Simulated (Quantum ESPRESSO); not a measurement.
# BeS (F-43m): phonons against volume, part 4 of 8

Which modes of BeS drive its thermal expansion?

What experiment has found for this phase:
- heat capacity C_P per formula unit 34.2 J/mol/K and bulk modulus 105 GPa near room temperature (given in “High-Throughput Prediction of Finite-Temperature Properties using the Quasi-Harmonic Approximation”, 2016, arXiv:1603.06924)

Quantum ESPRESSO 7.5; DFT LDA, scalar-relativistic, plane waves, GBRV ultrasoft pseudopotentials.

So far. Step 3 (Finding the static equilibrium): After the last step pw.x solved the final cell once more on a basis chosen for it, which moves the energy without moving the atoms. Step 4 (Self-consistent run): On a basis chosen for the relaxed cell the pressure is -0.011 GPa, small enough for phonons.

The database entry behind the starting cell differs from later determinations by our own check (0.1 to 0.3 % short, probably kX units), so it need not match the best structure at ambient conditions.

## Step 5: Zone-centre response

In a polar crystal the Born charges and ε∞ give the long-range dipole term that a finite supercell misses. They are those of this k-mesh and were not tested on a denser one; where the gap is small they converge slowly, and the LO modes with them.

The input, ph.in:

```
phonons
 &inputph
    prefix='x',
    outdir='./tmp',
    fildyn='x.dyn',
    tr2_ph=1.0d-18,
    epsil=.true.,
 /
0.000000000 0.000000000 0.000000000
```

The input, scf.in:

```
 &control
    calculation='scf',
    prefix='x',
    outdir='./tmp',
    pseudo_dir='./pseudo',
    tprnfor=.true.,
    tstress=.true.,
 /
 &system
    ibrav=0,
    nat=2,
    ntyp=2,
    ecutwfc=45.0,
    ecutrho=270.0,
    occupations='fixed',
    nbnd=7,
 /
 &electrons
    conv_thr=1.0d-12,
    mixing_beta=0.7,
    electron_maxstep=100,
 /
ATOMIC_SPECIES
 Be      9.0122  Be.upf
 S      32.0600  S.upf
CELL_PARAMETERS angstrom
     0.000000000    2.398716399    2.398716399
     2.398716399    0.000000000    2.398716399
     2.398716399    2.398716399    0.000000000
ATOMIC_POSITIONS crystal
 Be     0.000000000   0.000000000   0.000000000
 S      0.250000000   0.250000000   0.250000000
K_POINTS automatic
 6 6 6 0 0 0
```

On the command line:

```
$ OMP_NUM_THREADS=1 mpirun -n 8 ph.x -nk 8 -in ph.in > ph.out
```

The program printed:

```text
[banner, memory and clock lines left out]
Program PHONON v.7.5

     ./tmp/x.save/

     IMPORTANT: XC functional enforced from input :
     Exchange-correlation= PZ
                           (   1   1   0   0   0   0   0)
     Any further DFT definition will be discarded
     Please, verify this is what you really want

     G-vector sticks info

     Reading collected, re-writing distributed wavefunctions in ./tmp/

     Number and degeneracy of irreps per q-point
       N         xq(1)         xq(2)         xq(3)   N irreps
       1   0.000000000   0.000000000   0.000000000       2
        3   3

     Calculation of q =    0.0000000   0.0000000   0.0000000

     phonons

     bravais-lattice index     =            0
     lattice parameter (alat)  =       6.4105  a.u.
     unit-cell volume          =     186.2787 (a.u.)^3
     number of atoms/cell      =            2
     number of atomic types    =            2
     kinetic-energy cut-off    =      45.0000  Ry
     charge density cut-off    =     270.0000  Ry
     convergence threshold     =      1.0E-18
     beta                      =       0.7000
     number of iterations used =            4
     Exchange-correlation= PZ
                           (   1   1   0   0   0   0   0)

     celldm(1)=    6.41051  celldm(2)=    0.00000  celldm(3)=    0.00000
     celldm(4)=    0.00000  celldm(5)=    0.00000  celldm(6)=    0.00000

     crystal axes: (cart. coord. in units of alat)
               a(1) = (  0.0000  0.7071  0.7071 )
               a(2) = (  0.7071  0.0000  0.7071 )
               a(3) = (  0.7071  0.7071  0.0000 )

     reciprocal axes: (cart. coord. in units 2 pi/alat)
               b(1) = ( -0.7071  0.7071  0.7071 )
               b(2) = (  0.7071 -0.7071  0.7071 )
               b(3) = (  0.7071  0.7071 -0.7071 )

     Atoms inside the unit cell:

     Cartesian axes

     site n.  atom      mass           positions (alat units)
        1  Be      9.0122   tau(    1) = (    0.00000    0.00000    0.00000  )
        2  S      32.0600   tau(    2) = (    0.35355    0.35355    0.35355  )

     Computing dynamical matrix for
                    q = (   0.0000000   0.0000000   0.0000000 )

     25 Sym.Ops. (with q -> -q+G )

     G cutoff =  281.0539  (  13851 G-vectors)     FFT grid: ( 36, 36, 36)
     G cutoff =  187.3692  (   7631 G-vectors)  smooth grid: ( 27, 27, 27)
     number of k points=    16
                       cart. coord. in units 2pi/alat
        k(    1) = (   0.0000000   0.0000000   0.0000000), wk =   0.0092593
        k(    2) = (   0.1178511   0.1178511  -0.1178511), wk =   0.0740741
        k(    3) = (   0.2357023   0.2357023  -0.2357023), wk =   0.0740741
        k(    4) = (  -0.3535534  -0.3535534   0.3535534), wk =   0.0370370
        k(    5) = (   0.2357023   0.0000000  -0.0000000), wk =   0.0555556
        k(    6) = (   0.3535534   0.1178511  -0.1178511), wk =   0.2222222
        k(    7) = (  -0.2357023  -0.4714045   0.4714045), wk =   0.2222222
        k(    8) = (  -0.1178511  -0.3535534   0.3535534), wk =   0.2222222
        k(    9) = (   0.0000000  -0.2357023   0.2357023), wk =   0.1111111
        k(   10) = (   0.4714045   0.0000000  -0.0000000), wk =   0.0555556
        k(   11) = (  -0.1178511  -0.5892557   0.5892557), wk =   0.2222222
        k(   12) = (  -0.0000000  -0.4714045   0.4714045), wk =   0.1111111
        k(   13) = (  -0.7071068   0.0000000   0.0000000), wk =   0.0277778
        k(   14) = (  -0.2357023  -0.4714045   0.7071068), wk =   0.2222222
        k(   15) = (  -0.1178511  -0.3535534   0.5892557), wk =   0.2222222
        k(   16) = (  -0.7071068   0.2357023   0.0000000), wk =   0.1111111

     PseudoPot. # 1 for Be read from file:
     ./pseudo/Be.upf
     Pseudo is Ultrasoft, Zval =  4.0
     Using radial grid of  769 points,  6 beta functions with:
                l(1) =   0
                l(2) =   0
                l(3) =   0
                l(4) =   1
                l(5) =   1
                l(6) =   2
     Q(r) pseudized with 10 coefficients,  rinner =    1.000   1.000   1.000
                                                       1.000   1.000

     PseudoPot. # 2 for S  read from file:
     ./pseudo/S.upf
     Pseudo is Ultrasoft + core correction, Zval =  6.0
     Using radial grid of  907 points,  6 beta functions with:
                l(1) =   0
                l(2) =   0
                l(3) =   1
                l(4) =   1
                l(5) =   2
                l(6) =   2
     Q(r) pseudized with  8 coefficients,  rinner =    1.300   1.300   1.300
                                                       1.300   1.300

     Mode symmetry, T_d (-43m)  point group:

     Electric field:
     Dielectric constant
     Born effective charges as d Force / d E

     Atomic displacements:
     There are    2 irreducible representations

     Representation     1      3 modes -  To be done

     Representation     2      3 modes -  To be done

     Alpha used in Ewald sum =   2.8000

     Electric Fields Calculation

      thresh= 1.000E-02 alpha_mix =  0.700 |ddv_scf|^2 =  2.466E-07

      thresh= 4.966E-05 alpha_mix =  0.700 |ddv_scf|^2 =  1.618E-08

      thresh= 1.272E-05 alpha_mix =  0.700 |ddv_scf|^2 =  7.729E-11

      thresh= 8.792E-07 alpha_mix =  0.700 |ddv_scf|^2 =  3.221E-13

      thresh= 5.675E-08 alpha_mix =  0.700 |ddv_scf|^2 =  2.808E-15

      thresh= 5.299E-09 alpha_mix =  0.700 |ddv_scf|^2 =  1.294E-17

      thresh= 3.598E-10 alpha_mix =  0.700 |ddv_scf|^2 =  8.538E-20

     End of electric fields calculation

          Dielectric constant in cartesian axis

          (       5.619332022       0.000000000       0.000000000 )
          (       0.000000000       5.619332022       0.000000000 )
          (       0.000000000       0.000000000       5.619332022 )

          Effective charges (d Force / dE) in cartesian axis without acoustic sum rule applied (asr)

           atom    1  Be    Mean Z*:        1.54781
      Ex  (        1.54781        0.00000        0.00000 )
      Ey  (        0.00000        1.54781       -0.00000 )
      Ez  (        0.00000       -0.00000        1.54781 )
           atom    2  S     Mean Z*:       -1.60089
      Ex  (       -1.60089        0.00000       -0.00000 )
      Ey  (        0.00000       -1.60089        0.00000 )
      Ez  (       -0.00000        0.00000       -1.60089 )

          Effective charges Sum: Mean:       -0.05308
             -0.05308        0.00000       -0.00000
              0.00000       -0.05308        0.00000
             -0.00000       -0.00000       -0.05308

          Effective charges (d Force / dE) in cartesian axis with asr applied:
           atom    1  Be    Mean Z*:        1.57435
      E*x (        1.57435       -0.00000        0.00000 )
      E*y (       -0.00000        1.57435       -0.00000 )
      E*z (        0.00000       -0.00000        1.57435 )
           atom    2  S     Mean Z*:       -1.57435
      E*x (       -1.57435        0.00000       -0.00000 )
      E*y (        0.00000       -1.57435        0.00000 )
      E*z (       -0.00000        0.00000       -1.57435 )

     Representation #   1 modes #   1   2   3

     Self-consistent Calculation

      thresh= 1.000E-02 alpha_mix =  0.700 |ddv_scf|^2 =  1.791E-07

      thresh= 4.231E-05 alpha_mix =  0.700 |ddv_scf|^2 =  1.133E-08

      thresh= 1.064E-05 alpha_mix =  0.700 |ddv_scf|^2 =  3.211E-10

      thresh= 1.792E-06 alpha_mix =  0.700 |ddv_scf|^2 =  4.960E-13

      thresh= 7.043E-08 alpha_mix =  0.700 |ddv_scf|^2 =  1.174E-14

      thresh= 1.083E-08 alpha_mix =  0.700 |ddv_scf|^2 =  1.932E-17

      thresh= 4.395E-10 alpha_mix =  0.700 |ddv_scf|^2 =  7.560E-19

     End of self-consistent calculation

     Convergence has been achieved

     Representation #   2 modes #   4   5   6

     Self-consistent Calculation

      thresh= 1.000E-02 alpha_mix =  0.700 |ddv_scf|^2 =  3.059E-07

      thresh= 5.531E-05 alpha_mix =  0.700 |ddv_scf|^2 =  6.321E-09

      thresh= 7.951E-06 alpha_mix =  0.700 |ddv_scf|^2 =  2.849E-10

      thresh= 1.688E-06 alpha_mix =  0.700 |ddv_scf|^2 =  1.286E-11

      thresh= 3.586E-07 alpha_mix =  0.700 |ddv_scf|^2 =  8.175E-14

      thresh= 2.859E-08 alpha_mix =  0.700 |ddv_scf|^2 =  4.464E-16

      thresh= 2.113E-09 alpha_mix =  0.700 |ddv_scf|^2 =  2.138E-17

      thresh= 4.623E-10 alpha_mix =  0.700 |ddv_scf|^2 =  1.457E-19

     End of self-consistent calculation

     Convergence has been achieved

     Number of q in the star =    1
     List of q in the star:
          1   0.000000000   0.000000000   0.000000000

          Dielectric constant in cartesian axis

          (       5.619332022       0.000000000       0.000000000 )
          (       0.000000000       5.619332022       0.000000000 )
          (       0.000000000       0.000000000       5.619332022 )

          Effective charges (d Force / dE) in cartesian axis without acoustic sum rule applied (asr)

           atom    1  Be    Mean Z*:        1.54781
      Ex  (        1.54781        0.00000        0.00000 )
      Ey  (        0.00000        1.54781       -0.00000 )
      Ez  (        0.00000       -0.00000        1.54781 )
           atom    2  S     Mean Z*:       -1.60089
      Ex  (       -1.60089        0.00000       -0.00000 )
      Ey  (        0.00000       -1.60089        0.00000 )
      Ez  (       -0.00000        0.00000       -1.60089 )

          Effective charges Sum: Mean:       -0.05308
             -0.05308        0.00000       -0.00000
              0.00000       -0.05308        0.00000
             -0.00000       -0.00000       -0.05308

          Effective charges (d Force / dE) in cartesian axis with asr applied:
           atom    1  Be    Mean Z*:        1.57435
      E*x (        1.57435       -0.00000        0.00000 )
      E*y (       -0.00000        1.57435       -0.00000 )
      E*z (        0.00000       -0.00000        1.57435 )
           atom    2  S     Mean Z*:       -1.57435
      E*x (       -1.57435        0.00000       -0.00000 )
      E*y (        0.00000       -1.57435        0.00000 )
      E*z (       -0.00000        0.00000       -1.57435 )

     Diagonalizing the dynamical matrix

     q = (    0.000000000   0.000000000   0.000000000 )

 **************************************************************************
     freq (    1) =      -0.223394 [THz] =      -7.451625 [cm-1]
     freq (    2) =      -0.223394 [THz] =      -7.451625 [cm-1]
     freq (    3) =      -0.223394 [THz] =      -7.451625 [cm-1]
     freq (    4) =      17.787633 [THz] =     593.331583 [cm-1]
     freq (    5) =      17.787633 [THz] =     593.331583 [cm-1]
     freq (    6) =      17.787633 [THz] =     593.331583 [cm-1]
 **************************************************************************

     Mode symmetry, T_d (-43m)  point group:

     freq (   1-   3) =         -7.5  [cm-1]   --> T_2  G_15 P_4   I+R
     freq (   4-   6) =        593.3  [cm-1]   --> T_2  G_15 P_4   I+R
```

Run time: 12 s. Hardware: 8 MPI ranks of Arm Neoverse V2, shared host.

This step gave:

```
Γ frequencies : -7.45, -7.45, -7.45, 593.3, 593.3, 593.3 cm⁻¹ (negative: imaginary)
Γ symmetry    : T_2 G_15 P_4 I+R, T_2 G_15 P_4 I+R, T_2 G_15 P_4 I+R, T_2 G_15 P_4 I+R, T_2 G_15 P_4 I+R, T_2 G_15 P_4 I+R
```

ε∞:

```
5.62 0.00 0.00
0.00 5.62 0.00
0.00 0.00 5.62
```

Born charge (rows field, columns displacement), before the sum rule (e), principal values of the symmetric part by kind of site:

```tsv
atom	atoms with these values	low	middle	high	mean
Be1	1	1.55	1.55	1.55	1.55
S2	1	-1.60	-1.60	-1.60	-1.60
```

In full for S2:

```
-1.60  0.00  0.00
 0.00 -1.60  0.00
 0.00  0.00 -1.60
```

The Born charges sum to zero within 0.053 e; the rest is removed before use. Acoustic frequencies in this log differ from zero by the error of the sum rule, which ph.x does not impose.

[end of part 4 of 8]

[Logs are printed without paths, hosts, clocks, repeated set-up lines and the standing remarks that a program may print on its own settings, such as how far it seeks lower states.]

[Hosts, paths, dates, database ids (printed as entryN), source tags and the programs' standing remarks are cut or masked in the printed files.]

[A step with changed settings may run another functional than the one named; its input shows which.]

[Of the runs on displaced cells, only some may be shown.]
